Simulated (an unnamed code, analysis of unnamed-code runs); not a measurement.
# Local vibrational mode of the Li vacancy with H in LiTaO3 (PBE), part 2 of 2

How near does this set-up come to the measured local vibrational mode? Subject: Li vacancy with H in LiTaO3. Set-up: PBE, 80-site cell, PBE lattice, 420 eV, k: the single point 1/4 1/4 1/4, anharmonic cut along the mode. The model is a cell of 80 host atoms with 1 Li taken out and 1 H put in. The frequencies come from force constants among the defect atom and its neighbours, with the masses of the isotopes named.

unnamed code; PBE, 80-site cell, PBE lattice, 420 eV, k: the single point 1/4 1/4 1/4, anharmonic cut along the mode.

So far. Step 2 (Relaxation, charge 0): Neighbours of the added atoms: H80: O37 0.98, O56 2.57, Ta13 2.63 Å.

### 3. Local vibrational modes

A local mode lives on the defect and the atoms next to it, so only the sites listed in the input are displaced, which costs far fewer SCF runs than the whole cell would.

This step: plane-wave PAW DFT, PBE; finite-displacement force constants among the atoms nearest to a defect, the others at rest.

modes/input.yaml

```yaml
crystal:
  lattice:
    - [5.19154988, 2.99734268, 9.28150886]
    - [-5.19154988, 2.99734268, 9.28150886]
    - [0.0, -5.99468547, 9.28150882]
  atoms:
    - { symbol: Li, position: [0.351827788, 0.35525996, 0.370058383] }
    - { symbol: Li, position: [0.113340438, 0.106627771, 0.104226862] }
    - { symbol: Ta, position: [0.499672572, 0.500184332, 0.500714198] }
[... 30 atom lines left out ...]
    - { symbol: Ta, position: [0.24477885, 0.753720673, 0.744980359] }
[... 2 atom lines left out ...]
    - { symbol: O, position: [0.449561994, 0.63660239, 0.811585774] }
[... 1 atom line left out ...]
    - { symbol: O, position: [0.379397614, 0.6931157, 0.567502254] }
[... 14 atom lines left out ...]
    - { symbol: Ta, position: [0.746245604, 0.253848999, 0.747383509] }
[... 1 atom line left out ...]
    - { symbol: O, position: [0.824282767, 0.432457202, 0.641662888] }
[... 3 atom lines left out ...]
    - { symbol: O, position: [0.565240129, 0.382524796, 0.692694039] }
[... 3 atom lines left out ...]
    - { symbol: Ta, position: [0.746662993, 0.746160867, 0.255157817] }
    - { symbol: O, position: [0.639036257, 0.826617694, 0.432298018] }
[... 1 atom line left out ...]
    - { symbol: O, position: [0.939304874, 0.636132562, 0.319645299] }
    - { symbol: O, position: [0.691417352, 0.565767841, 0.381854972] }
[... 11 atom lines left out ...]
    - { symbol: H, position: [0.544079863, 0.627627238, 0.71858609] }
basis:
  ecutwfc: 420
  xc_grid: 2
hamiltonian:
  xc: pbe
kpoints:
  mp_grid: { grid: [1, 1, 1], shift: [0.25, 0.25, 0.25] }
scf:
  occupations: { method: fermi_dirac, width: 0.01 }
  max_iter: 120
output: {}
checkpoint:
  read: "../relax.run"
phonons:
  supercell: [1, 1, 1]
  displaced_sites: [12, 36, 55, 64, 79]
```

The run is started by

```
> dft run input.yaml --threads 4 --pin off --max-ram 7536MiB --backend cpu --events-out ev --progress --plain --runs-dir out
```

Numbers of over 12 decimals in the logs are rounded to 6 here.

Output:

```text
[...]
Crystal: 80 atoms, lattice volume = 866.569 Å³
Basis set: ecut = 420 eV, 16993 PW (Γ), exchange–correlation on 150×150×150 points (8 copies of the dense FFT grid, shifted against one another)
Bands: 351, of which v1, the nominal top of the filled ones, is band 271 counted from 1 (270 counted from 0)
Symmetry: 1 space group operations
k-points: 1
[...]
iter 1 solved again at ethr=5.62e-12 eV; its pass at ethr=3.10e-3 eV (dr2=3.05e-8 eV) is discarded
[...]
SCF iter   5: F=-189334.917694 eV  HF=-189334.917694 eV  |F-HF|=0.00e0  |Δ(HF+E_count)|=  2.91e-11  Δρ=6.49e-8  dr2=2.86e-11  ethr=1.00e-12  ⟨swp⟩=5.0  Hψ=1072  notcnv=0
SCF 1 converged in 5 iterations: F = -189334.917694 eV  dr2 = 2.86e-11
[...]
SCF 2 converged in 9 iterations: F = -189334.917625 eV  dr2 = 3.64e-12
[...]
symmetry images taken by strict's conditions (phonons.symmetry_images: auto; settled by no image being taken that strict refuses)
  force constants formed among 5 of 80 sites (Ta 12, O 36, O 55, O 64, H 79); the other 75 at rest. The modes move the named sites alone.
  the frequencies, the zero-point energy and the sums are of the block with the acoustic sum rule laid on its rows. Row sums over every site: 1.4e-4 eV/Å² at the most
  transpose residual: 4.5e-4 eV/Å²
  largest component of a force at the reference: 3.5e-3 eV/Å on a named site, 3.2e-3 eV/Å on a site at rest
  frequencies among the named sites at Γ of the cell (cm⁻¹): 189.31 208.17 219.35 244.32 294.80 299.92 339.32 357.06 361.60 490.63 504.14 698.48 702.79 951.18 3589.88
  unstable modes among the named sites: 0
  frequencies as built, with no sum rule (cm⁻¹): 189.31 208.17 219.35 244.31 294.80 299.92 339.32 357.06 361.60 490.62 504.13 698.48 702.79 951.16 3589.88
  zero-point energy: 0.585885 eV/cell   skipped modes (ω ≤ 0): 0
  not written: the harmonic force-constant file, the file of eigenvectors (these modes' are written with the force constants), the density of states and the dispersion, which are of every site
[key lines of the parts left out:]
SCF converged after 5 iterations
Free energy (F): -189334.917694 eV
Fermi energy:    9.278748 eV
```

It took 9.9 min on 4 threads of Arm Neoverse V1, shared host; peak memory 1.9 GiB.

Numbers from this step:

| Quantity | Value |
| --- | --- |
| free energy | -189334.9177 eV |

The modes with the largest weight on the probed atoms (the light atom of a pair), for the masses of each isotope. Modes of the displaced atoms (local only where they lie over the host's phonons):

| isotopes | mode (cm⁻¹) | share of the defect atoms |
| --- | --- | --- |
| H | 3590 | 0.942 |
| H | 951.3 | 0.923 |
| H | 504.2 | 0.851 |
| D | 2612 | 0.889 |
| D | 710.8 | 0.574 |
| D | 390 | 0.565 |

### 4. Point 1 along the mode

A light atom samples the curved part of its well, so the energy is mapped along the mode and the one-dimensional Schrödinger equation solved on it.

This step: plane-wave PAW DFT, PBE; single point of a defect supercell.

cut0/input.yaml

```yaml
crystal:
  lattice:
    - [5.19154988, 2.99734268, 9.28150886]
    - [-5.19154988, 2.99734268, 9.28150886]
    - [0.0, -5.99468547, 9.28150882]
  atoms:
    - { symbol: Li, position: [0.351827788, 0.35525996, 0.370058383] }
    - { symbol: Li, position: [0.113340438, 0.106627771, 0.104226862] }
    - { symbol: Ta, position: [0.499672572, 0.500184332, 0.500714198] }
[... 30 atom lines left out ...]
    - { symbol: Ta, position: [0.24477885, 0.753720673, 0.744980359] }
[... 2 atom lines left out ...]
    - { symbol: O, position: [0.451248807, 0.636448848, 0.809922685] }
[... 1 atom line left out ...]
    - { symbol: O, position: [0.379397614, 0.6931157, 0.567502254] }
[... 14 atom lines left out ...]
    - { symbol: Ta, position: [0.746245604, 0.253848999, 0.747383509] }
[... 1 atom line left out ...]
    - { symbol: O, position: [0.824261786, 0.432473119, 0.641666289] }
[... 3 atom lines left out ...]
    - { symbol: O, position: [0.565240129, 0.382524796, 0.692694039] }
[... 3 atom lines left out ...]
    - { symbol: Ta, position: [0.746662993, 0.746160867, 0.255157817] }
    - { symbol: O, position: [0.639041312, 0.826598922, 0.432308829] }
[... 1 atom line left out ...]
    - { symbol: O, position: [0.939304874, 0.636132562, 0.319645299] }
    - { symbol: O, position: [0.691417352, 0.565767841, 0.381854972] }
[... 11 atom lines left out ...]
    - { symbol: H, position: [0.516949581, 0.630058649, 0.745388821] }
basis:
  ecutwfc: 420
  xc_grid: 2
hamiltonian:
  xc: pbe
kpoints:
  mp_grid: { grid: [1, 1, 1], shift: [0.25, 0.25, 0.25] }
scf:
  occupations: { method: fermi_dirac, width: 0.01 }
  max_iter: 120
output:
  forces: true
checkpoint:
  read: "../relax.run"
```

Output:

```text
[...]
Warning: checkpoint.read: the run can stay near the saved state's solution: 5 site(s) moved relative to the saved geometry (max |Δs| = 2.713e-2 fractional); [...]
[...]
Crystal: 80 atoms, lattice volume = 866.569 Å³
Basis set: ecut = 420 eV, 16993 PW (Γ), exchange–correlation on 150×150×150 points (8 copies of the dense FFT grid, shifted against one another)
Bands: 351, of which v1, the nominal top of the filled ones, is band 271 counted from 1 (270 counted from 0)
Symmetry: 1 space group operations
[...]
k-points: 1
[...]
SCF iter   4: F=—  HF=-189330.427723 eV  |F-HF|=—  |Δ(HF+E_count)|=   4.13e-3  Δρ=3.76e-4  dr2=1.02e-3  ethr=3.37e-6  ⟨swp⟩=3.0  Hψ=471  notcnv=0  defer=24
automatic band count: iteration 4 solves 314 bands in place of 351: the levels show a gap, and the empty bands left out lie too high to hold charge; the band table lists the bands solved (type scf.n_extra_bands for more)
[...]
Internal energy: -189330.428098 eV  (E = F + TS)
E sigma→0 (E₀):  -189330.428098 eV
Fermi energy:    9.271056 eV
[...]
--- Forces (eV/Å), atoms counted from 1 ---
  atom   1  Li    -0.00024563    -0.00849349     0.00067895
  atom   2  Li     0.00053803     0.00056787     0.00016494
  [... 31 atoms left out ...]
  atom  34  Ta    -0.15852722    -0.01824387    -0.08570739
  [... 1 atom left out ...]
  atom  36  O      0.02094333    -0.05715271    -0.02073806
  atom  37  O    -24.48068313   -37.05169322     3.14939732
  [... 1 atom left out ...]
  atom  39  O     -0.01949953    -0.04453720     0.05073916
  [... 15 atoms left out ...]
  atom  55  O     -0.08040347    -0.00636248     0.02790195
  atom  56  O      0.10335723     0.02285939     0.00942306
  [... 3 atoms left out ...]
  atom  60  O     -0.00422471    -0.01613949    -0.00919616
  [... 4 atoms left out ...]
  atom  65  O     -0.06698017     0.06096717     0.01493236
  [... 2 atoms left out ...]
  atom  68  O     -0.00338569     0.00562896    -0.02268119
  [... 11 atoms left out ...]
  atom  80  H     24.55749085    37.18366050    -3.16179599
  max |Σ_I F_I| component: 5.96e-5 eV/Å
[key lines of the parts left out:]
SCF converged after 10 iterations
Free energy (F): -189330.428098 eV
```

It took 24 s on 4 threads; peak memory 1.8 GiB.

This step gave:

| Quantity | Value |
| --- | --- |
| free energy | -189330.4281 eV |

The series, run alike:

| run | outcome | energy less the first (eV) | moment (μB) | time |
| --- | --- | --- | --- | --- |
| point 1 along the mode | converged | 0.0000 | 0.00 | 24 s |
| point 2 along the mode | converged | -2.5995 | 0.00 | 22 s |
| point 3 along the mode | converged | -3.7657 | 0.00 | 21 s |
| point 4 along the mode | converged | -4.3402 | 0.00 | 22 s |
| point 5 along the mode | converged | -4.3837 | 0.00 | 22 s |
| point 6 along the mode | converged | -4.1300 | 0.00 | 21 s |
| point 7 along the mode | converged | -3.8221 | 0.00 | 19 s |
| point 8 along the mode | converged | -3.4347 | 0.00 | 20 s |
| point 9 along the mode | converged | -3.0425 | 0.00 | 22 s |

### 5. Anharmonic fundamental

Analysis of the runs above: one-dimensional Schroedinger equation on a polynomial through PBE energies along the local mode.

It gives:

```
stretch          : 3420 cm⁻¹
stretch harmonic : 3590 cm⁻¹
```

Energy against normal coordinate:

| normal coordinate (amu½ Å) | energy (eV) |
| --- | --- |
| -0.291 | 4.49 |
| -0.213 | 1.89 |
| -0.145 | 0.724 |
| -0.073 | 0.149 |
| 0.000 | 0 |
| 0.073 | 0.106 |
| 0.145 | 0.360 |
| 0.213 | 0.668 |
| 0.291 | 1.05 |
| 0.368 | 1.45 |

### 6. Results

```
distance from the defect atom to its nearest neighbour : 0.978 Å
O-H stretch, 1H                                        : 3420 cm⁻¹
time of the whole chain                                : 17 min on 4 threads
```

O-H stretch, 1H: computed 3420 cm⁻¹, measured 3475 cm⁻¹; 55 cm⁻¹ (2 %) below the measurement. The anharmonic cut moves the O-H stretch, 1H from 3590 to 3420 cm⁻¹; a straight cut leaves out the coupling to the other modes. Only the named neighbours move, so modes near the host's band are approximate.

[Logs are printed without paths, hosts, clocks, repeated set-up lines and the standing remarks that a program may print on its own settings, such as how far it seeks lower states.]

[Hosts, paths, dates, database ids (printed as entryN), source tags and the programs' standing remarks are cut or masked in the printed files.]

[For some hosts the program warned that the k-mesh of the response run may be too coarse for force constants and the static dielectric constant; such warnings are not shown here.]
